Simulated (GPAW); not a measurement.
**PbO (Litharge): what the settings do to the optical spectrum**

How far do the settings move the optical read-outs of PbO (Litharge)? The cell comes from an older database entry, whose edges can differ from later determinations, mostly by under a per cent.

Main program and level: GPAW 26.7.0; DFT, PBE, plane-wave PAW (GPAW data sets), scalar-relativistic, RPA, optical limit.

This is a report of a sequence of runs, with most program output left out.

The database entry behind the starting cell differs from later determinations by our own check (an axis about 0.4 % long against later determinations), so it need not match the best structure at ambient conditions.

## (1) The starting structure

The structure is tetragonal, space group P4/nmm (No. 129). The conventional cell has a = 3.990 Å, b = 3.990 Å, c = 5.010 Å, α = 90.00°, β = 90.00°, γ = 90.00°. Pb has 4 O at 2.33 Å nearest. Nearest to O lie 4 Pb at 2.33 Å. Farther neighbours and most contacts between anions are not listed.

## (2) Ground state

The self-consistent density comes first; it also tells whether there is a gap, which decides the occupations and the need for a Drude term.

This step: DFT, PBE, plane-wave PAW (GPAW data sets), scalar-relativistic, ground state (GPAW 26.7.0).

File gs.py:

```python
from ase import Atoms
from ase.dft.bandgap import bandgap
from gpaw import GPAW, PW, FermiDirac

atoms = Atoms(['Pb', 'Pb', 'O', 'O'],
              cell=[[3.990000000000, 0.000000000000, 0.000000000000],
                    [0.000000000000, 3.990000000000, 0.000000000000],
                    [0.000000000000, 0.000000000000, 5.010000000000]],
              scaled_positions=[[0.500000000000, 0.000000000000, 0.760000000000],
                                [0.000000000000, 0.500000000000, 0.240000000000],
                                [0.500000000000, 0.500000000000, 0.000000000000],
                                [0.000000000000, 0.000000000000, 0.000000000000]],
              pbc=[True, True, True])
atoms.calc = GPAW(mode=PW(500), xc='PBE', kpts={'size': (6, 6, 5), 'gamma': True},
                  occupations=FermiDirac(0.05), maxiter=150, txt='gs.txt')
print('energy (eV)', atoms.get_potential_energy())
print('Fermi level (eV)', atoms.calc.get_fermi_level())
print('valence electrons', atoms.calc.get_number_of_electrons())
print('gap (eV)', bandgap(atoms.calc, output=None)[0])
print('direct gap (eV)', bandgap(atoms.calc, direct=True, output=None)[0])
atoms.calc.write('gs.gpw')
```

Launch:

```bash
> OMP_NUM_THREADS=1 python gs.py
```

It took 26 s on 1 thread of Arm Neoverse V2, shared host; peak memory 0.18 GiB.

This step gave:

```
energy                 : -21.57 eV
Fermi energy           : 6.213 eV
gap on the k-mesh      : 1.127 eV
direct gap on the mesh : 2.117 eV
electrons              : 40
```

There is a gap, 1.13 eV on this mesh (points off the mesh can give less), so no carriers' term is needed.

## (3) Bands for the response

The response needs many more empty bands than the density does.

This step: DFT, PBE, plane-wave PAW (GPAW data sets), scalar-relativistic, bands at fixed density (GPAW 26.7.0).

File nscf.py:

```python
from ase.dft.bandgap import bandgap
from gpaw import GPAW, FermiDirac

calc = GPAW('gs.gpw').fixed_density(kpts={'size': (8, 8, 6), 'gamma': True}, nbands=65, convergence={'bands': 59},
                                    occupations=FermiDirac(0.001), txt='nscf.txt')
print('gap (eV)', bandgap(calc, output=None)[0])
print('direct gap (eV)', bandgap(calc, direct=True, output=None)[0])
print('top band over the Fermi level (eV)', min(calc.get_eigenvalues(kpt=k)[58] for k in range(len(calc.get_ibz_k_points()))) - calc.get_fermi_level())
calc.write('full.gpw', mode='all')
```

Launch:

```bash
> OMP_NUM_THREADS=1 python nscf.py
```

The job ended after 2.8 min (1 thread; peak memory 0.31 GiB).

This step gave:

| Item | Value |
| --- | --- |
| gap on the k-mesh | 1.126 eV |

## (4) Dielectric function, RPA

Local fields let the induced charge screen the field inside the cell, which as a rule lowers ε, most along directions where the density is uneven.

This step: DFT, PBE, plane-wave PAW (GPAW data sets), scalar-relativistic, RPA, optical limit (GPAW 26.7.0).

File df.py:

```python
from gpaw.response.df import DielectricFunction

df = DielectricFunction('full.gpw', frequencies={'type': 'nonlinear', 'domega0': 0.03, 'omega2': 8},
                        ecut=60,
                        eta=0.1,
                        nbands=59,
                        txt='df.txt')
for direction in ['x', 'z']:
    df.get_dielectric_function(xc='RPA', direction=direction, filename=f'df_{direction}.csv')
```

Launch:

```bash
> OMP_NUM_THREADS=1 python df.py
```

Run time: 25 s. Hardware: 1 thread; peak memory 0.39 GiB.

This step gave:

```
electronic dielectric constant ε∞, mean over x, y and z (by symmetry where fewer were run) : 6.324
main peak of Im epsilon, first axis                                                        : 4.026 eV
```

The Im ε has structure finer than the step of the table below, so its rows give means over 0.5 eV, whole bins alone (the curve runs from 0 to 21.9 eV). Peaks (eV: height): E ∥ x 4.02: 12.0, 4.56: 11.3, 6.71: 6.27; E ∥ z 4.56: 13.7, 7.04: 5.14.

Values under the direct gap are tails of Lorentzian lines. The Im ε by photon energy; means over each step:

| photon energy (eV) | E ∥ x | E ∥ z |
| --- | --- | --- |
| 0.5 | 0.0279 | 0.0242 |
| 1.0 | 0.0632 | 0.0543 |
| 1.5 | 0.125 | 0.102 |
| 2.0 | 0.435 | 0.242 |
| 2.5 | 1.05 | 0.991 |
| 3.0 | 3.09 | 3.06 |
| 3.5 | 7.61 | 5.24 |
| 4.0 | 10.9 | 8.76 |
| 4.5 | 10.0 | 12.2 |
| 5.0 | 6.49 | 7.29 |
| 5.5 | 5.68 | 4.64 |
| 6.0 | 5.06 | 3.85 |
| 6.5 | 5.67 | 3.47 |
| 7.0 | 4.44 | 4.55 |
| 7.5 | 2.99 | 3.84 |
| 8.0 | 2.35 | 2.26 |
| 8.5 | 2.34 | 1.60 |
| 9.0 | 2.18 | 1.36 |
| 9.5 | 2.01 | 1.31 |
| 10.0 | 2.30 | 1.31 |
| 10.5 | 2.15 | 1.85 |
| 11.0 | 1.80 | 1.78 |
| 11.5 | 1.18 | 1.41 |
| 12.0 | 0.851 | 1.05 |
| 12.5 | 0.855 | 0.882 |
| 13.0 | 0.758 | 0.689 |
| 13.5 | 0.837 | 0.544 |
| 14.0 | 0.914 | 0.463 |
| 14.5 | 1.16 | 0.608 |
| 15.0 | 1.29 | 0.960 |
| 15.5 | 1.32 | 1.14 |
| 16.0 | 1.09 | 0.792 |
| 16.5 | 0.941 | 0.631 |
| 17.0 | 0.790 | 0.473 |
| 17.5 | 0.737 | 0.480 |
| 18.0 | 0.844 | 0.445 |
| 18.5 | 0.890 | 0.647 |
| 19.0 | 0.897 | 0.708 |
| 19.5 | 0.773 | 0.680 |
| 20.0 | 0.646 | 0.606 |
| 20.5 | 0.566 | 0.477 |
| 21.0 | 0.508 | 0.508 |
| 21.5 | 0.494 | 0.657 |

## (5) ALDA kernel

ALDA on top of RPA lets exchange and correlation respond too.

This step: DFT, PBE, plane-wave PAW (GPAW data sets), scalar-relativistic, linear-response TDDFT with the ALDA kernel, optical limit (GPAW 26.7.0).

df.py, as its differences from that of step 4:

```diff
@@ -8,2 +8,2 @@
 for direction in ['x', 'z']:
-    df.get_dielectric_function(xc='RPA', direction=direction, filename=f'df_{direction}.csv')
+    df.get_dielectric_function(xc='ALDA', direction=direction, filename=f'df_{direction}.csv')
```

Launch:

```bash
> OMP_NUM_THREADS=1 python df.py
```

Elapsed: 33 s, on 1 thread; peak memory 1.1 GiB.

This step gave:

```
electronic dielectric constant ε∞, mean over x, y and z (by symmetry where fewer were run) : 6.609
main peak of Im epsilon, first axis                                                        : 4.017 eV
```

The Im ε, E ∥ x has structure finer than the step of the table below, so its rows give means over 1 eV, whole bins alone (the curve runs from 0 to 21.9 eV). Peaks (eV: height): base run 4.0: 12.0, 4.6: 11.3, 6.7: 6.27; ALDA kernel 4.0: 12.9, 4.5: 12.0, 6.7: 6.39.

The runs together, line E ∥ x. Im ε, E ∥ x against photon energy; means over each step:

| photon energy (eV) | base run | ALDA kernel |
| --- | --- | --- |
| 1 | 0.0661 | 0.0711 |
| 2 | 0.435 | 0.461 |
| 3 | 3.37 | 3.80 |
| 4 | 10.1 | 11.0 |
| 5 | 7.28 | 7.34 |
| 6 | 5.36 | 5.50 |
| 7 | 4.54 | 4.57 |
| 8 | 2.39 | 2.42 |
| 9 | 2.17 | 2.21 |
| 10 | 2.23 | 2.31 |
| 11 | 1.73 | 1.67 |
| 12 | 0.907 | 0.903 |
| 13 | 0.773 | 0.792 |
| 14 | 0.969 | 1.02 |
| 15 | 1.28 | 1.34 |
| 16 | 1.13 | 1.13 |
| 17 | 0.819 | 0.822 |
| 18 | 0.818 | 0.828 |
| 19 | 0.886 | 0.886 |
| 20 | 0.645 | 0.641 |
| 21 | 0.522 | 0.526 |

ε∞ goes from 6.32 to 6.61 and the main peak goes from 4.03 to 4.02 eV, at about the same cost with the bands' step included (this step alone took 33 s, against 25 s).

## (6) Outcome

* electronic dielectric constant ε∞, mean over x, y and z (by symmetry where fewer were run) (RPA): 6.32
* main peak of Im epsilon, first axis: 4.03 eV

In words: ε∞ moves in “ALDA kernel” (+5 %). On the mesh the gap is 1.13 eV and the least direct gap 2.12 eV, so on this mesh the band edges lie at different points. In the base spectrum excitons and phonon-assisted transitions are missing; PBE gaps are as a rule too small, which pulls the onset down and ε∞ up, while the missing spin-orbit coupling works the other way with such heavy atoms. Spin-orbit coupling is left out although heavy atoms are present. The sum runs over mesh points, so small or evenly spaced maxima can still be ripples of the mesh. In this version of GPAW the matrix elements of the optical limit are incomplete, which can lower ε − 1 by up to a tenth where first-row anions or d states rule, and shift it by more in d metals.

[Machine, clock and banner lines and Python warnings are left out of the logs.]

[Logs are printed without paths, hosts, clocks, repeated set-up lines and the standing remarks that a program may print on its own settings, such as how far it seeks lower states.]

[Hosts, paths, dates, database ids (printed as entryN), source tags and the programs' standing remarks are cut or masked in the printed files.]
